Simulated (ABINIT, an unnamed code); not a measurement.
# KF (Pm-3m): G0W0 on several meshes in ABINIT, part 2 of 2

How does the mesh move the gap of KF (Pm-3m)?

ABINIT 10.8.3.22 (patched build); LDA and many-body steps on it, plane waves. Known limits of the many-body steps: not at the basis limit; coarse k mesh.

So far. Step 4 (4×4×4): The gap on the mesh goes from 5.94 eV to 9.94 eV, a correction of +4.00 eV. Step 5 (Empty states on the mesh, 6×6×6 mesh, 44 bands): On this mesh the gap is 5.937 eV.

## Step 6: Screening, 6×6×6 mesh, 40 bands, screening to 114.3 eV

This step: RPA screening on LDA, plane waves, norm-conserving pseudopotentials.

run.abi

```
acell 3*1.0 Angstrom
rprim 
  3.258955000000 0.000000000000 0.000000000000
  0.000000000000 3.258955000000 0.000000000000
  0.000000000000 0.000000000000 3.258955000000
ntypat 2
znucl 19 9
natom 2
typat 1 2
xred 
  0.000000000000 0.000000000000 0.000000000000
  0.500000000000 0.500000000000 0.500000000000
pp_dirpath "pseudos"
pseudos "K.upf, F.upf"
ecut 36
ngkpt 6 6 6
nshiftk 1
shiftk 0 0 0
kptopt 1
chksymbreak 0
istwfk *1
occopt 1
irdwfk 1
optdriver 3
nband 40
ecuteps 4.2
inclvkb 2
awtr 1
symchi 1
indata_prefix "in"
outdata_prefix "out"
tmpdata_prefix "tmp"
```

Started as:

```
> abinit run.abi > log
```

Numbers of over 12 decimals in the logs are rounded to 6 here.

The log of the run:

```text
.Version 10.8.3.22 of ABINIT. v10.8.2 released Aug 2026.

 Symmetries : space group Pm -3 m (#221); Bravais cP (primitive cubic)
[... echo of the input left out ...]
== DATASET  1 ==================================================================
-   mpi_nproc: 1, omp_nthreads: -1 (-1 if OMP is not activated)

--- !DatasetInfo
iteration_state: {dtset: 1, }
dimensions: {natom: 2, nkpt: 20, mband: 40, nsppol: 1, nspinor: 1, nspden: 1, mpw: 2469, }
cutoff_energies: {ecut:  36.0, pawecutdg:  -1.0, }
electrons: {nelect:   1.60000000E+01, charge:   0.00000000E+00, occopt:   1.00000000E+00, tsmear:   1.00000000E-02, }

 SCREENING: Calculation of the susceptibility and dielectric matrices

 Based on a program developped by R.W. Godby, V. Olevano, G. Onida, and L. Reining.
 Incorporated in ABINIT by V. Olevano, G.-M. Rignanese, and M. Torrent.
.Using double precision arithmetic ; gwpc =  8

[... cell and pseudopotentials left out ...]
--------------------------------------------------------------------------------

 ==== K-mesh for the wavefunctions ====
 Number of points in the irreducible wedge :    20
[... list of points left out ...]
 Together with 48 symmetry operations and time-reversal symmetry
 yields   216 points in the full Brillouin Zone.

 ==== Q-mesh for the screening function ====
 Number of points in the irreducible wedge :    20
[... list of points left out ...]
 Together with 48 symmetry operations and time-reversal symmetry
 yields   216 points in the full Brillouin Zone.

 setmesh: FFT mesh size selected  =    24x   24x   24
          total number of points  =        13824

 vcoul_init : cutoff-mode = AUXILIARY_FUNCTION
 q-points for optical limit:   1
     1)      0.000010    0.000020    0.000030

- screening: taking advantage of time-reversal symmetry
- Maximum band index for partially occupied states nbvw = 8
- Remaining bands to be divided among processors   nbcw = 32
- Number of bands treated by each node ~32

 Number of electrons calculated from density =   16.0000; Expected =   16.0000
 average of density, n =  0.068500
 r_s =    1.5161
 omega_plasma =   25.2464 [eV]

 calculating chi0 at frequencies [eV] :
  1    0.000000E+00    0.000000E+00
  2    0.000000E+00    2.524642E+01

--------------------------------------------------------------------------------
  q-point number  1        q = ( 0.000000, 0.000000, 0.000000) [r.l.u.]
--------------------------------------------------------------------------------
[... chi0 elements left out ...]
 For q-point:  0.000010 0.000020 0.000030
  dielectric constant =   2.0962
  dielectric constant without local fields =   2.2962

  Average fulfillment of the sum rule on Im[epsilon] for q-point    1 :     43.05  [%]
[... wings left out ...]
  q-point number  2        q = ( 0.166667, 0.000000, 0.000000) [r.l.u.]
--------------------------------------------------------------------------------
[... chi0 elements left out ...]
  Average fulfillment of the sum rule on Im[epsilon] for q-point    2 :     63.16  [%]

 [... 18 further q-points ...]
```

Numbers from this step:

```
ε∞ with local fields, on this mesh, along the program's q direction : 2.096
the same without local fields                                       : 2.296
plasma frequency                                                    : 25.25 eV
plane waves in the screening matrix                                 : 93
```

## Step 7: 6×6×6

This step: G0W0 on LDA, plane waves, norm-conserving pseudopotentials.

Edit run.abi of step 6 so:

```diff
@@ -23,8 +23,17 @@
 irdwfk 1
-optdriver 3
+optdriver 4
 nband 40
+gwcalctyp 0
+ecutsigx 36
+symsigma 1
+nkptgw 2
+kptgw 
+  0.5000000000 0.5000000000 0.0000000000
+  0.0000000000 0.0000000000 0.0000000000
+bdgw 
+  6 10
+  6 11
 ecuteps 4.2
-inclvkb 2
-awtr 1
-symchi 1
+irdscr 1
+ppmodel 1
 indata_prefix "in"
```

Started as:

```
> abinit run.abi > log
```

The log of the run:

```text
.Version 10.8.3.22 of ABINIT. v10.8.2 released Aug 2026.

 Symmetries : space group Pm -3 m (#221); Bravais cP (primitive cubic)
[... echo of the input left out ...]
== DATASET  1 ==================================================================
-   mpi_nproc: 1, omp_nthreads: -1 (-1 if OMP is not activated)

--- !DatasetInfo
iteration_state: {dtset: 1, }
dimensions: {natom: 2, nkpt: 20, mband: 40, nsppol: 1, nspinor: 1, nspden: 1, mpw: 2469, }
cutoff_energies: {ecut:  36.0, pawecutdg:  -1.0, }
electrons: {nelect:   1.60000000E+01, charge:   0.00000000E+00, occopt:   1.00000000E+00, tsmear:   1.00000000E-02, }

 SIGMA: Calculation of the GW corrections

 Based on a program developped by R.W. Godby, V. Olevano, G. Onida, and L. Reining.
 Incorporated in ABINIT by V. Olevano, G.-M. Rignanese, and M. Torrent.
.Using double precision arithmetic ; gwpc =  8

[... cell and pseudopotentials left out ...]
--------------------------------------------------------------------------------

 ==== K-mesh for the wavefunctions ====
 Number of points in the irreducible wedge :    20
[... list of points left out ...]
 Together with 48 symmetry operations and time-reversal symmetry
 yields   216 points in the full Brillouin Zone.

 ==== Q-mesh for screening function ====
 Number of points in the irreducible wedge :    20
[... list of points left out ...]
 Together with 48 symmetry operations and time-reversal symmetry
 yields   216 points in the full Brillouin Zone.

 vcoul_init : cutoff-mode = AUXILIARY_FUNCTION
 q-points for optical limit:   1
     1)      0.000010    0.000020    0.000030
 setmesh: FFT mesh size selected  =    36x   36x   36
          total number of points  =        46656

 Number of electrons calculated from density =   16.0000; Expected =   16.0000
[...]
number of omega for Sigma on real axis              0
 max omega for Sigma on real axis  [eV]           0.00
 zcut for avoiding poles [eV]                     0.10

 EPSILON^-1 parameters (SCR file):
 dimension of the eps^-1 matrix on file             93
 dimension of the eps^-1 matrix used                93
 number of plane-waves for wavefunctions          2469
 number of bands                                    40
 number of q-points in IBZ                          20
 number of frequencies                               2
 number of real frequencies                          1
 number of imag frequencies                          1

 matrix elements of self-energy operator (all in [eV])

 Perturbative Calculation

--- !SelfEnergy_ee
iteration_state: {dtset: 1, }
kpoint     : [   0.500,    0.500,    0.000, ]
spin       : 1
KS_gap     :    8.292
QP_gap     :   13.084
Delta_QP_KS:    4.792
data: !SigmaeeData |
     Band     E0 <VxcDFT>   SigX SigC(E0)      Z dSigC/dE  Sig(E)    E-E0       E
        6   0.146 -20.670 -28.445   4.989   0.808  -0.238 -22.920  -2.250  -2.104
        7   0.146 -20.670 -28.445   4.989   0.808  -0.238 -22.920  -2.250  -2.104
        8   0.768 -21.872 -29.723   5.225   0.805  -0.242 -23.986  -2.114  -1.346
[...]
--- !SelfEnergy_ee
iteration_state: {dtset: 1, }
kpoint     : [   0.000,    0.000,    0.000, ]
spin       : 1
KS_gap     :    5.987
QP_gap     :    9.996
Delta_QP_KS:    4.009
data: !SigmaeeData |
     Band     E0 <VxcDFT>   SigX SigC(E0)      Z dSigC/dE  Sig(E)    E-E0       E
[...]
10   8.882 -10.760  -4.763  -2.852   0.889  -0.125  -7.965   2.795  11.677
       11   8.882 -10.760  -4.763  -2.852   0.889  -0.125  -7.965   2.795  11.677

== END DATASET(S) ==============================================================
================================================================================

 -outvars: echo values of variables after computation  --------
           etotal      0.0000000000E+00
            nband          40
             nkpt          20
          spgroup         221
 [... the other variables as echoed above ...]

 Calculation completed.
```

This step gave:

```
G0W0 gap on the points computed              : 9.935 eV
starting gap on the mesh                     : 5.937 eV
k of the valence top                         : 0.5, 0.5, 0
k of the conduction bottom                   : 0, 0, 0
Z at the valence top                         : 0.805
Z at the conduction bottom                   : 0.889
least direct G0W0 gap on the computed points : 9.996 eV
```

Against G0W0 in ABINIT (4×4×4 mesh, 40 bands, screening to 114.3 eV, Godby-Needs plasmon pole), the gap moves by −0.003 eV.

## Step 8: The runs together

```csv
run,mesh,bands,screening cutoff (eV),DFT gap (eV),gap on the mesh (eV),direct (eV),ε∞ used
4×4×4,4×4×4,40,114.3,5.937,9.938,10.000,2.10
6×6×6,6×6×6,40,114.3,5.937,9.935,9.996,2.10
```

## Step 9: What came out

```json
{
  "4×4×4": "9.938 eV",
  "6×6×6": "9.935 eV",
  "known limits": "not at the basis limit; coarse k mesh"
}
```

In words: 6×6×6: −0.003 eV against 4×4×4. Bands and cutoff are finite, so the gap is not at the basis limit. The miss can reach some tenths of an eV and take either sign; the mesh is an error of its own. In the G0W0 runs levels were corrected at 2 k points alone, so a gap called «on the mesh» is the least over those, and an edge elsewhere would be missed. The 4×4×4 mesh is coarse for this cell, which bears on the long-range parts of exchange and screening.

[Paths, hosts, dates, memory and timing lines, banners, echoed tables and standing remarks are left out of the program output.]

[Logs are printed without paths, hosts, clocks, repeated set-up lines and the standing remarks that a program may print on its own settings, such as how far it seeks lower states.]

[Runs of the session that timed out or met a known fault of the program may be left out.]

[Hosts, paths, dates, database ids (printed as entryN), source tags and the programs' standing remarks are cut or masked in the printed files.]

[G0W0 gaps are taken among the corrected bands and points alone; a level outside them can change the order at an edge.]

[Where the unnamed code stands beside ABINIT at settings called matched, ABINIT's density can come from a denser mesh and the files from another edition; pairs whose starting gaps differed by over 0.03 eV were left out, so agreement reads better than it is.]
